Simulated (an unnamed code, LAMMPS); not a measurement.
**A ladder of settings on free surface of ionic liquid triethylsulfonium formate with water at 340 K (81 atoms)**

Aim: see how far forces, energy and gap of free surface of ionic liquid triethylsulfonium formate with water at 340 K (81 atoms) move when the settings change, and what each change costs. A setting counts as converged where the r.m.s. difference of forces stays under 1 % of the r.m.s. force.

Method: Kohn-Sham DFT, PBE+D4, PAW (set soft_2), plane waves, in the unnamed code.

Report form: the programs' logs are mostly left out.

## (1) Starting point

The cell holds 81 atoms: 21 C, 3 S, 50 H and 7 O. Cell: a = 8.574 Å, b = 8.574 Å, c = 21.346 Å, α = 90.0°, β = 90.0°, γ = 90.0°. 3 triethylsulfonium, 3 formate, 1 H2O placed at random, at 1.02 g/cm³, as a film with 10 Å of vacuum; overlaps pushed apart, then 10 ps at 390 K with MMFF94 bonds, angles, torsions, charges and radii (Halgren, J. Comput. Chem. 17, 490 (1996)) in harmonic and 12-6 forms; SPC/E water (Berendsen, Grigera and Straatsma, J. Phys. Chem. 91, 6269 (1987)); charges of ions scaled by 0.8. Snapshot after 30 ps at 340 K and fixed volume. Vacuum lies along c.

Limits known from the start: The network of contacts between molecules at the start is that of the classical potential that made the cell, and needn't be the one that DFT or experiment would give. Beside vacuum, support functions can miss their usual error bounds without a warning. Sampling is at Γ alone, for a cell whose shortest periodic width is 9 Å.

## (2) Making the structure

A classical potential supplies the starting structure, since it reaches far longer times than DFT.

This step: classical MD, MMFF94 bonds, angles, torsions, charges and radii (Halgren, J. Comput. Chem. 17, 490 (1996)) in harmonic and 12-6 forms; SPC/E water (Berendsen, Grigera and Straatsma, J. Phys. Chem. 91, 6269 (1987)); charges of ions scaled by 0.8 (LAMMPS 22 Jul 2025 - Update 4).

in.lmp reads:

```
# free surface of ionic liquid triethylsulfonium formate with water
units real
atom_style full
boundary p p p
bond_style harmonic
angle_style harmonic
dihedral_style opls
improper_style harmonic
special_bonds lj 0 0 0.5 coul 0 0 0.75
read_data data.lmp
neigh_modify delay 0 every 1 check yes one 4000
comm_modify cutoff 12.0
timestep 0.5
thermo_style custom step time temp pe press density
thermo_modify norm yes
# push overlapping molecules apart
pair_style soft 2.6
pair_coeff * * 0.0
variable a equal ramp(1,60)
fix ad all adapt 1 pair soft a * * v_a
velocity all create 390 229674 mom yes dist gaussian
fix lim all nve/limit 0.03
fix lan all langevin 390 390 50 229675 zero yes
thermo 1000
run 3000 post no
unfix ad
pair_style lj/cut/coul/long 7.7
pair_modify mix arithmetic
pair_coeff 1 1 0.0678 3.3680   # C
pair_coeff 2 2 0.2681 3.6400   # S
pair_coeff 3 3 0.0216 2.5400   # H
pair_coeff 4 4 0.0763 3.0960   # O
pair_coeff 5 5 0.0678 3.4070   # C
pair_coeff 6 6 0.1553 3.1660   # O
# [... 20 lines left out ...]
compute msd all msd com yes
thermo 7500
fix md all nvt temp 340 340 100
run 30000 post no
print "== T340: mean square displacement over the hold $(c_msd[4]:%.2f) A^2"
unfix md
uncompute msd
write_dump all custom T340.dump id type xs ys zs modify sort id
```

Started as:

```bash
> lmp -in in.lmp -log none -nocite
```

The input also reads data.lmp (atoms, bonds and types; not printed here).

## (3) Plane-wave single point

The first run fixes the reference, at a cutoff of 420 eV.

input.yaml reads:

```yaml
crystal:
  lattice:
    - [8.57364, 0.0, 0.0]
    - [0.0, 8.57364, 0.0]
    - [0.0, 0.0, 21.34624]
  atoms:
    - { symbol: C, position: [0.24465, 0.91644, 0.47055] }
    - { symbol: C, position: [0.4065, 0.9758, 0.45604] }
    - { symbol: S, position: [0.46604, 0.91966, 0.37518] }
    - { symbol: C, position: [0.3961, 0.10878, 0.34509] }
    - { symbol: C, position: [0.45347, 0.1322, 0.27882] }
    - { symbol: C, position: [0.6612, 0.99063, 0.39042] }
    - { symbol: C, position: [0.75196, 0.90813, 0.43851] }
    - { symbol: H, position: [0.16381, 0.92401, 0.43075] }
[... 69 atom lines left out ...]
    - { symbol: H, position: [0.40643, 0.51036, 0.53101] }
    - { symbol: O, position: [0.81233, 0.15904, 0.56624] }
    - { symbol: H, position: [0.76819, 0.05204, 0.57201] }
    - { symbol: H, position: [0.72816, 0.2313, 0.55177] }
kpoints:
  mp_grid: { grid: [1, 1, 1] }
hamiltonian:
  xc: pbe
  dispersion: d4
scf:
  occupations: { method: fixed }
output:
  forces: true
  populations: true
  dos:
    method: { smearing: { sigma: 0.15 } }
    de: 0.1
    projected: { site_lists: { C: [C], H: [H], O: [O], S: [S] } }
  eigenvalues: true
  write_density: true
  write_potential: true
  volumetric_format: npy
```

Started as:

```bash
> dft run input.yaml --threads 4 --pin off --max-ram 8192MiB --backend cpu --events-out ev --progress --plain --runs-dir out
```

It took 9.2 s on 4 threads of Intel Xeon Platinum 8488C (Sapphire Rapids), shared host; peak memory 1.4 GiB; 33 s of CPU time.

The program notes that the exchange-correlation potential is rough where the density is thin.

Numbers from this run:

| Property | Result |
| --- | --- |
| free energy | -12746.2050 eV |
| free energy per atom | -157.3606 eV/atom |
| SCF cycles | 10 |
| r.m.s. force component | 0.9481 eV/Å |
| longest force | 3.666 eV/Å |
| Fermi energy | -1.812 eV |
| gap (highest filled to lowest empty level) | 1.733 eV |
| spilling of the projection | 0.01486 |

The r.m.s. force component of 0.95 eV/Å sets the scale for the differences below.

## (4) Cutoff 300 eV

The basis is cut, and this run measures the price in accuracy. It goes from 420 to 300 eV.

input.yaml, the sections that differ from step 3:

```yaml
output:
  forces: true
  populations: true
  dos:
    method: { smearing: { sigma: 0.1 } }
    de: 0.1
    projected: { site_lists: { C: [C], H: [H], O: [O], S: [S] } }
  eigenvalues: true
basis:
  ecutwfc: "300 eV"
# crystal, kpoints, hamiltonian, scf: as in step 3
```

The job ended after 5.7 s (4 threads; peak memory 0.95 GiB; 20 s of CPU time).

The program notes that the cutoff lies under the one recommended for these potentials.

Forces differ from the reference by 73 meV/Å r.m.s., 7.7 % of their size, far over a tolerance of 1 %; the energy by +96 meV/atom and the gap by +0.0056 eV. The setting is coarser than the default on purpose.

## (5) Support functions high

The cell is solved in localised support functions.

This step: Kohn-Sham DFT, PBE+D4, PAW (set soft_2), localised support functions (high) (unnamed code).

input.yaml, the sections that differ from step 4:

```yaml
scf:
  occupations: { method: fixed }
  eigensolver: { kind: { support_functions: { accuracy: high } } }
  mixing: { beta: 0.2 }
  max_iter: 150
output:
  forces: true
  populations: true
  dos:
    method: { smearing: { sigma: 0.15 } }
    de: 0.1
    projected: { site_lists: { C: [C], H: [H], O: [O], S: [S] } }
  eigenvalues: true
# crystal, kpoints, hamiltonian: as in step 4
# basis: removed
```

Run time: 6.8 s. Hardware: 4 threads; peak memory 0.72 GiB.

The run ended with an error.

The program's message: “Error: memory limit exceeded: the `scf loop` phase needs 9.17 GiB against the run's memory maximum of 8.00 GiB; largest carriers: support functions 6.01 GiB, kept support functions 0.99 GiB, density m …”

The refusal is over memory: the job needs 9.17 GiB where 8.00 GiB were allowed.

## (6) Support functions high

After the refusal for memory the run is tried again with basis.xc_grid typed, in the hope of saving memory. Against the reference, the basis becomes support functions and the exchange-correlation grid changes.

input.yaml, as its differences from that of step 5:

```diff
@@ -25 +25,3 @@
   eigenvalues: true
+basis:
+  xc_grid: 1
```

It took 7.2 s on 4 threads; peak memory 0.72 GiB.

The run ended with an error.

The program's message: “Error: memory limit exceeded: the `scf loop` phase needs 9.12 GiB against the run's memory maximum of 8.00 GiB; largest carriers: support functions 6.01 GiB, kept support functions 0.99 GiB, density m …”

The refusal is over memory: the job needs 9.12 GiB where 8.00 GiB were allowed.

## (7) JTH PAW set

The potentials are swapped, which tests an error that a higher cutoff doesn't remove.

This step: Kohn-Sham DFT, PBE+D4, PAW (jth set), plane waves (unnamed code).

input.yaml, the sections that differ from step 6:

```yaml
hamiltonian:
  xc: pbe
  dispersion: d4
  pseudopotentials: { kind: paw, source: jth }
scf:
  occupations: { method: fixed }
# crystal, kpoints, output: as in step 6
# basis: removed
```

Run time: 2.7 s. Hardware: 4 threads; peak memory 1.4 GiB.

The run ended with an error.

The program's message: “Error: memory limit exceeded: the `scf loop` phase needs 8.03 GiB against the run's memory maximum of 8.00 GiB; largest carriers: ion tables 2.06 GiB, density mixer 1.67 GiB, eigensolver slots 1.03 Gi …”

The refusal is over memory: the job needs 8.03 GiB where 8.00 GiB were allowed.

## (8) JTH PAW set (1380 eV)

After the refusal for memory the run is tried again with basis.xc_grid typed, in the hope of saving memory. Against the reference, the potentials change, the cutoff goes from 420 to 1380 eV and the exchange-correlation grid changes.

input.yaml, as its differences from that of step 7:

```diff
@@ -23 +23,3 @@
   eigenvalues: true
+basis:
+  xc_grid: 1
```

Run time: 86 s. Hardware: 4 threads; peak memory 7.6 GiB; 5.2 min of CPU time.

The program notes that the model core is not resolved on the grid and it cut back its work space to fit the memory limit. Further notices: radial quadrature taken.

Keys that differ from the reference: basis.xc_grid = 1, hamiltonian.pseudopotentials.kind = "paw" and hamiltonian.pseudopotentials.source = "jth".

Forces differ from the reference by 12 meV/Å r.m.s., 1.3 % of their size. It took 86 s and 12 cycles; the reference's time can't be set against it, since the two runs asked for unlike analyses.

## (9) Dispersion D3(BJ)

One dispersion term is swapped for another; the reference holds D4. Such a term doesn't depend on the density, so the levels stay.

This step: Kohn-Sham DFT, PBE+D3(BJ), PAW (set soft_2), plane waves (unnamed code).

input.yaml, as its differences from that of step 8:

```diff
@@ -11,4 +11,3 @@
   xc: pbe
-  dispersion: d4
-  pseudopotentials: { kind: paw, source: jth }
+  dispersion: d3bj
 scf:
@@ -23,3 +22 @@
   eigenvalues: true
-basis:
-  xc_grid: 1
```

The job ended after 8.5 s (4 threads; peak memory 1.4 GiB; 30 s of CPU time).

Forces differ from the reference by 2.8 meV/Å r.m.s., 0.30 % of their size.

## (10) Support functions low

This step: Kohn-Sham DFT, PBE+D4, PAW (set soft_2), localised support functions (low) (unnamed code).

input.yaml, as its differences from that of step 9:

```diff
@@ -11,5 +11,8 @@
   xc: pbe
-  dispersion: d3bj
+  dispersion: d4
 scf:
   occupations: { method: fixed }
+  eigensolver: { kind: { support_functions: { accuracy: low } } }
+  mixing: { beta: 0.2 }
+  max_iter: 150
 output:
```

Run time: 79 s. Hardware: 4 threads; peak memory 2.8 GiB; 5 min of CPU time.

The program notes that the band table was not solved further than the SCF left it and it switched symmetry off.

Keys that differ from the reference: support_functions.accuracy = "low", scf.max_iter = 150 and scf.mixing.beta = 0.2.

Forces differ from the reference by 6.5 meV/Å r.m.s., 0.69 % of their size, within a tolerance of 1 %; the energy by -3.7 meV/atom. It took 79 s and 16 cycles; the reference's time can't be set against it, since the two runs asked for unlike analyses.

## (11) Functional PBEsol+D4

PBEsol restores the gradient expansion of exchange for slowly varying densities and usually gives shorter bonds in solids than PBE. Besides, the parameters of the dispersion term change with the functional.

This step: Kohn-Sham DFT, PBEsol+D4, PAW (set soft_2), plane waves (unnamed code).

input.yaml, the sections that differ from step 10:

```yaml
hamiltonian:
  xc: pbesol
  dispersion: d4
scf:
  occupations: { method: fixed }
# crystal, kpoints, output: as in step 10
```

It took 8.6 s on 4 threads; peak memory 1.4 GiB.

Forces differ from the reference by 127 meV/Å r.m.s., 13 % of their size; the gap by +0.023 eV.

## (12) Other settings

Changed here: scf.convergence.dr2_threshold = 0.0001, scf.occupations.method = "methfessel_paxton" and scf.occupations.width = 0.15.

This step: Kohn-Sham DFT, PBE+D4, PAW (set soft_2), plane waves (unnamed code).

input.yaml, the sections that differ from step 11:

```yaml
hamiltonian:
  xc: pbe
  dispersion: d4
scf:
  occupations: { method: methfessel_paxton, width: 0.15 }
  convergence: { dr2_threshold: 0.0001 }
output:
  forces: true
  populations: true
  dos:
    method: { smearing: { sigma: 0.08 } }
    de: 0.1
    projected: { site_lists: { C: [C], H: [H], O: [O], S: [S] } }
  eigenvalues: true
# crystal, kpoints: as in step 11
```

The job ended after 8.7 s (4 threads; peak memory 1.3 GiB; 30 s of CPU time).

The program notes that the SCF threshold is loose for forces.

Forces differ from the reference by 0.26 meV/Å r.m.s., 0.027 % of their size, well within a tolerance of 1 %.

Runs without a result: support functions high (refused); support functions high (refused); JTH PAW set (refused).

## (13) What each setting buys

Differences are against the plane-wave reference (Kohn-Sham DFT, PBE+D4, PAW (set soft_2), plane waves), whose r.m.s. force component is 0.948 eV/Å. Energies are set beside the reference only for runs with its functional, potentials and electron count. Times are for 4 threads of Intel Xeon Platinum 8488C (Sapphire Rapids), shared host. The reference's time includes grids, which some other runs skip.

```tsv
run	Δ force, r.m.s. (meV/Å)	share of r.m.s. force (%)	Δ energy (meV/atom)	Δ gap (eV)	cycles	time	host memory (GiB)
reference	-	-	-	-	10	9.2 s	1.4
cutoff 300 eV	72.7	7.67	95.9	0.0056	10	5.7 s	0.95
JTH PAW set (1380 eV)	12.4	1.31	-	0.0029	12	86 s	7.6
dispersion D3(BJ)	2.85	0.300	-	0	10	8.5 s	1.4
support functions low	6.52	0.688	-3.69	2.0e-4	16	79 s	2.8
functional PBEsol+D4	127	13.4	-	0.0226	10	8.6 s	1.4
scf.convergence.dr2_threshold = 0.0001, scf.occupations.method = "methfessel_paxton" and scf.occupations.width = 0.15	0.259	0.0273	1.0e-4	2.0e-4	7	8.7 s	1.3
```

[end of part 1 of 2]

[Logs are printed without paths, hosts, clocks, repeated set-up lines and the standing remarks that a program may print on its own settings, such as how far it seeks lower states.]

[Hosts, paths, dates, database ids (printed as entryN), source tags and the programs' standing remarks are cut or masked in the printed files.]

[The MMFF94 radii named for the starting cell were scaled by 0.96; in molecules described by MMFF94, hydrogen bound to N, O or S took a small fixed 12-6 site in their place.]
